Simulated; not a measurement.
# Charge state −1 of H_i (bond centre, by O) in Al2O3 (R-3c), part 2 of 3

How does the lattice of Al2O3 (R-3c) respond to H_i (bond centre, by O) at charge −1, and which states lie at the filling edge? The model is a cell of 80 host atoms with 1 H put in.

Plane-wave PAW DFT, PBEsol; relaxation and single points of a defect supercell at fixed charge in a uniform background.

So far: Starting point; Geometry, PBEsol.

## 3. Single point

Level of this step: plane-wave PAW DFT, PBEsol; single point of a charged defect supercell on the structure relaxed with PBEsol.

This run also reports how far each state near the gap is spread.

File qm1.point/input.yaml:

```yaml
crystal:
  checkpoint: "../qm1.relax.run"
  host: checkpoint
total_charge: -1
basis:
  ecutwfc: 420
  xc_grid: 2
hamiltonian:
  xc: pbesol
kpoints:
  mp_grid: { grid: [1, 1, 1], shift: [0.25, 0.25, 0.25] }
scf:
  occupations: { method: fixed }
  max_iter: 80
output:
  forces: true
  eigenvalues: true
  charged_corrections:
    epsilon: [3.3, 3.3, 3.26]
    static_epsilon: [9.72, 9.72, 11.81]
    defect_position: [0.525524, 0.35206, 0.448988]
  eigenstates: { localisation: true }
  populations: true
  band_densities: [{ bands: [v1, v1] }, { bands: [c1, c1] }]
  write_density: true
  write_potential: true
  volumetric_format: npy
checkpoint:
  read: "../qm1.relax.run"
  write: "../qm1.point.run"
  compress: false
  write_wavefunctions: false
  write_every: 100000
```

The run is started by

```bash
dft run input.yaml --threads 2 --pin off --max-ram 3768MiB --backend cpu --events-out ev --progress --plain --runs-dir out
```

Numbers of over 12 decimals in the logs are rounded to 6 here.

What it wrote:

```text
[...]
crystal.checkpoint: the structure is that of <dir>, a `relax` run, at its step 16: its result, under pbesol at a charge of -1 e; 81 atoms read, 0 with a starting moment; crystal.structure_sha256 for this input is
[...]
Crystal: 81 atoms, lattice volume = 684.980 Å³
Basis set: ecut = 420 eV, 13367 PW (Γ), exchange–correlation on 144×144×144 points (8 copies of the dense FFT grid, shifted against one another)
Bands: 274, of which v1, the nominal top of the filled ones, is band 193 counted from 1 (192 counted from 0)
Symmetry: 1 space group operations
[...]
k-points: 1
[...]
SCF iter   1: F=—  HF=-43831.571424 eV  |F-HF|=—  |Δ(HF+E_count)|=         —  Δρ=2.70e-6  dr2=3.63e-8  ethr=2.97e-11  ⟨swp⟩=3.0  Hψ=648  notcnv=0
[...]
SCF iter   2: F=-43831.571424 eV  HF=-43831.571424 eV  |F-HF|=8.29e-10  |Δ(HF+E_count)|=   7.83e-9  Δρ=8.73e-7  dr2=4.26e-9  ethr=9.41e-12  ⟨swp⟩=8.0  Hψ=1309  notcnv=0
SCF 1 converged in 2 iterations: F = -43831.571424 eV  dr2 = 4.26e-9
[...]
SCF converged after 2 iterations
Free energy (F): -43831.571424 eV
[...]
Internal energy: -43831.571424 eV  (E = F + TS)
E sigma→0 (E₀):  -43831.571424 eV
Fermi energy:    10.373326 eV
[...]
--- Forces (eV/Å), atoms counted from 1 ---
  atom   1  Al    -0.00017373    -0.00016465    -0.00140923
  atom   2  Al    -0.00109234     0.00034453     0.00297756
  [... 15 atoms left out ...]
  atom  18  O      0.00021528     0.00030119     0.00075017
  [... 1 atom left out ...]
  atom  20  O      0.00087858    -0.00028213     0.00057934
  [... 5 atoms left out ...]
  atom  26  O     -0.00094061     0.00095769     0.00012582
  [... 14 atoms left out ...]
  atom  41  Al    -0.00101776    -0.00033703     0.00068926
  [... 5 atoms left out ...]
  atom  47  O     -0.00009667     0.00027890     0.00101544
  [... 1 atom left out ...]
  atom  49  O     -0.00016989     0.00048136     0.00011862
  [... 3 atoms left out ...]
  atom  53  Al    -0.00001435     0.00018114    -0.00263302
  atom  54  Al    -0.00006183    -0.00006508    -0.00046958
  [... 26 atoms left out ...]
  atom  81  H     -0.00100590    -0.00085054    -0.00064893
  max |Σ_I F_I| component: 1.19e-5 eV/Å
[...]
F Makov-Payne    = n/a  (the rows are of the electrons' constant alone; dft place-levels tells what screens the charge)
[...]
--- Band table (eV) ---
[...]
--- Löwdin populations: 81 sites ---
  site symbol       q [e]
     0     Al      1.7527
     1     Al      1.8000
  [... 15 atoms left out ...]
    17      O      6.7851
  [... 1 atom left out ...]
    19      O      6.7866
  [... 5 atoms left out ...]
    25      O      6.7866
  [... 14 atoms left out ...]
    40     Al      1.7385
  [... 5 atoms left out ...]
    46      O      6.7851
  [... 1 atom left out ...]
    48      O      6.7866
  [... 3 atoms left out ...]
    52     Al      1.7437
    53     Al      1.7385
  [... 26 atoms left out ...]
    80      H      1.3125
  spilling = 0.008188 (of n_electrons = 386.000000)
--- Band densities, each state counted as filled ---
  window                                       electrons  max residual (eV)  cut levels
  bands: [v1, v1]                               2.000000            8.9e-10           0
  bands: [c1, c1]                               2.000000             5.7e-5           0
```

Elapsed: 16 s, on 2 threads of Arm Neoverse V2, shared host; peak memory 1.2 GiB.

From eigenstates.tsv, first k-point; energies on the run's zero. The participation number counts the atoms that a state is spread over, of 81; bands count from 0.

| spin | band | energy (eV) | occupation | participation | largest share on | share |
| --- | --- | --- | --- | --- | --- | --- |
| both | 187 | 7.375 | 2.00 | 43.3 | O69 | 0.05 |
| both | 188 | 7.375 | 2.00 | 43.6 | O25 | 0.05 |
| both | 189 | 7.378 | 2.00 | 31.2 | O25 | 0.06 |
| both | 190 | 7.549 | 2.00 | 47.6 | O18 | 0.04 |
| both | 191 | 7.549 | 2.00 | 47.6 | O36 | 0.04 |
| both | 192 | 10.373 | 2.00 | 4.0 | H81 | 0.47 |
| both | 193 | 14.012 | 0.00 | 79.4 | O6 | 0.01 |
| both | 194 | 15.400 | 0.00 | 75.1 | Al2 | 0.03 |
| both | 195 | 16.179 | 0.00 | 37.4 | Al2 | 0.08 |
| both | 196 | 16.474 | 0.00 | 49.6 | O57 | 0.05 |
| both | 197 | 16.474 | 0.00 | 49.6 | O49 | 0.04 |

Under PBEsol at one point at (¼, ¼, ¼), the highest filled state is spread over 4 of 81 atoms, and the lowest empty one, 3.64 eV above it, is spread over 79 of 81 atoms.

Valence electrons by atom (Löwdin), nearest atoms first, with the excess over far atoms of the same element, which can also hold differences between inequivalent host sites (the log counts sites from 0):

```csv
atom,distance from the centre (Å),electrons,excess
Al2,0.84,1.800,0.057
O49,1.04,6.787,0.002
H81,1.69,1.312,-
O18,2.13,6.785,0.001
O47,2.18,6.785,0.001
Al53,2.27,1.744,0.001
O20,2.35,6.787,0.002
O26,2.35,6.787,0.002
```

Smooth density of the highest filled band in the bc plane at fractional x = 0.526, through the centre, with atoms of O and Al and H within 0.45 Å of it.

Ten steps, logarithmic in the rise over the least value, from '_' (0.00 × 1e-1 Å⁻³) to '@' (8.42 × 1e-1 Å⁻³), each cell a mean:
```
__________________________________________________________
__________________________________________________________
______________........____________________________________
______________..----::..__________________________________
______________..--++++::__________________________________
________________..==++--__________________________________
__________________--**##==..______________________________
__________________..==**++::______________________________
______________________......______________________________
____________________::--==++==::__________________________
____________________::++**####**==..______________________
________________......==##@@@@%%**--______________________
__________________..__--**%%@@@@##++::____________________
________________________--**####**++::____________________
__________________________::======--::____________________
______________________________......______________________
______________________________..--==::____________________
________________________________--====..__________________
____________________________________....__________________
__________________________________..::::..________________
__________________________________....::..________________
______________________________________....________________
__________________________________________________________
__________________________________________________________
```
Columns run along b (10.3 Å), rows up along c (10.3 Å). Atoms in or near the plane, at fractional coordinates: O at (0.12, 0.28), O at (0.12, 0.78), O at (0.64, 0.26), O at (0.62, 0.78), Al at (0.07, 0.08), O at (0.37, 0.22), Al at (0.07, 0.57), O at (0.36, 0.74), Al at (0.57, 0.07), O at (0.87, 0.22), Al at (0.56, 0.56), O at (0.87, 0.72), H at (0.50, 0.50).

Smooth density of the lowest empty band in the bc plane at fractional x = 0.526, through the centre, with atoms of O and Al and H within 0.45 Å of it.

Ten steps, logarithmic in the rise over the least value, from '0' (0.01 × 1e-2 Å⁻³) to '9' (4.06 × 1e-2 Å⁻³), each cell a mean:
```
55544332212455555554443212455
44443322222456555554444433455
43333321112355544444444444555
21112320121244311234443334554
13552221476324314533441133344
22664232489733314763342477524
43354133246752442453243389852
44321134311331455421134348861
44443334320011245554334432322
55444433320133323455432333334
66543433210356643345531024455
66654333210368875235531103555
55554433331247885324443112455
55554444444224565213444323455
43344444445542232102444444455
21223443224554200003433223454
13652343034345410002431133344
32675233268743422332332478623
43254234259972332354233279952
44431124426873233123123247861
44444333432221343210012322322
55445532233334554322101233334
56544442013455666433210013445
55554442102455666554421102455
```
Columns run along b (10.3 Å), rows up along c (10.3 Å). Atoms in or near the plane, at fractional coordinates: O at (0.12, 0.28), O at (0.12, 0.78), O at (0.64, 0.26), O at (0.62, 0.78), Al at (0.07, 0.08), O at (0.37, 0.22), Al at (0.07, 0.57), O at (0.36, 0.74), Al at (0.57, 0.07), O at (0.87, 0.22), Al at (0.56, 0.56), O at (0.87, 0.72), H at (0.50, 0.50).

Electrostatic potential energy in the bc plane at fractional x = 0.526, through the centre, with atoms of O and Al and H within 0.45 Å of it. With pseudopotentials it is smooth inside the atoms' cores, unlike the true potential.

Ten even steps from '_' (-27 eV) to '@' (13 eV), each cell a mean:
```
@@@@@@%%%%%%%%%%%%####%%@@@@@@@@@@%%%%%%%%%%%%######%%@@@@
@@@@@@@@@@@@@@@@%%##++**##%%@@@@@@@@@@@@@@@@%%%%******%%@@
@@@@@@@@@@@@@@@@@@%%**++++##@@@@@@@@@@@@@@@@@@%%##++++**%%
@@@@%%@@@@@@@@@@@@%%##****##%%@@@@@@@@@@@@@@@@@@%%##****##
%%**--++%%@@@@@@**::--##%%%%%%%%====##@@@@@@@@##**##%%##%%
%%**..__==%%%%%%**____..**%%@@%%==__::##%%%%%%==__..==%%%%
%%%%**::--##%%%%%%--____::%%%%%%%%==::++%%%%%%**______==%%
**++**####%%%%%%%%%%++----##****##%%%%%%%%%%%%%%**..__::##
++==++++##%%@@@@@@@@@@@@%%%%++==++++##@@@@@@@@@@@@%%######
**++**++++##@@@@@@@@@@@@@@%%**++**++++##@@@@@@@@@@@@@@@@%%
%%**++++==**%%@@@@@@@@@@@@%%##++****++++%%@@@@@@@@@@@@@@@@
@@%%**++++**%%%%%%%%%%@@@@**--##**++==++##%%%%%%%%@@@@@@@@
@@@@@@%%%%%%%%@@%%##**##%%%%==**%%%%####%%%%%%######%%@@@@
@@@@@@@@@@@@@@@@@@##++++**##@@@@@@@@@@@@@@@@@@%%******%%@@
@@@@@@@@@@@@@@@@@@%%**++++**%%@@@@@@@@@@@@@@@@%%##++++**%%
@@%%%%@@@@@@@@@@@@@@%%##****##@@@@@@@@@@@@@@@@@@%%##****##
%%**--==%%@@@@@@%%****%%%%%%%%%%##**%%@@@@@@@@##++##%%%%%%
%%##..__--%%%%%%##..__..**@@%%%%++..::**%%%%%%==____==%%%%
%%%%**----##%%%%%%==____..##%%%%##--..--%%%%%%##______==%%
**++**##%%%%@@%%%%%%==....++##++********%%%%%%%%**::__::##
++==++++##%%@@@@@@@@@@%%##%%**==++++**%%@@@@@@@@@@%%######
**++**++++##@@@@@@@@@@@@@@@@##++++**++**%%@@@@@@@@@@@@@@%%
%%**++++==**%%@@@@@@@@@@@@@@@@##++++++++##%%@@@@@@@@@@@@@@
@@%%##++++**%%%%%%%%%%@@@@@@@@@@##**++++##%%%%%%%%@@@@@@@@
```
Columns run along b (10.3 Å; values clipped at the 3rd and 97th percentile), rows up along c (10.3 Å). Atoms in or near the plane, at fractional coordinates: O at (0.12, 0.28), O at (0.12, 0.78), O at (0.64, 0.26), O at (0.62, 0.78), Al at (0.07, 0.08), O at (0.37, 0.22), Al at (0.07, 0.57), O at (0.36, 0.74), Al at (0.57, 0.07), O at (0.87, 0.22), Al at (0.56, 0.56), O at (0.87, 0.72), H at (0.50, 0.50).

(Continued in part 3 of 3.)

[Logs are printed without paths, hosts, clocks, repeated set-up lines and the standing remarks that a program may print on its own settings, such as how far it seeks lower states.]

[Hosts, paths, dates, database ids (printed as entryN), source tags and the programs' standing remarks are cut or masked in the printed files.]

[A defect's name tells the site on which it was built; relaxed atoms can leave that site.]

[For some hosts the program warned that the k-mesh of the response run may be too coarse for force constants and the static dielectric constant; such warnings are not shown here.]
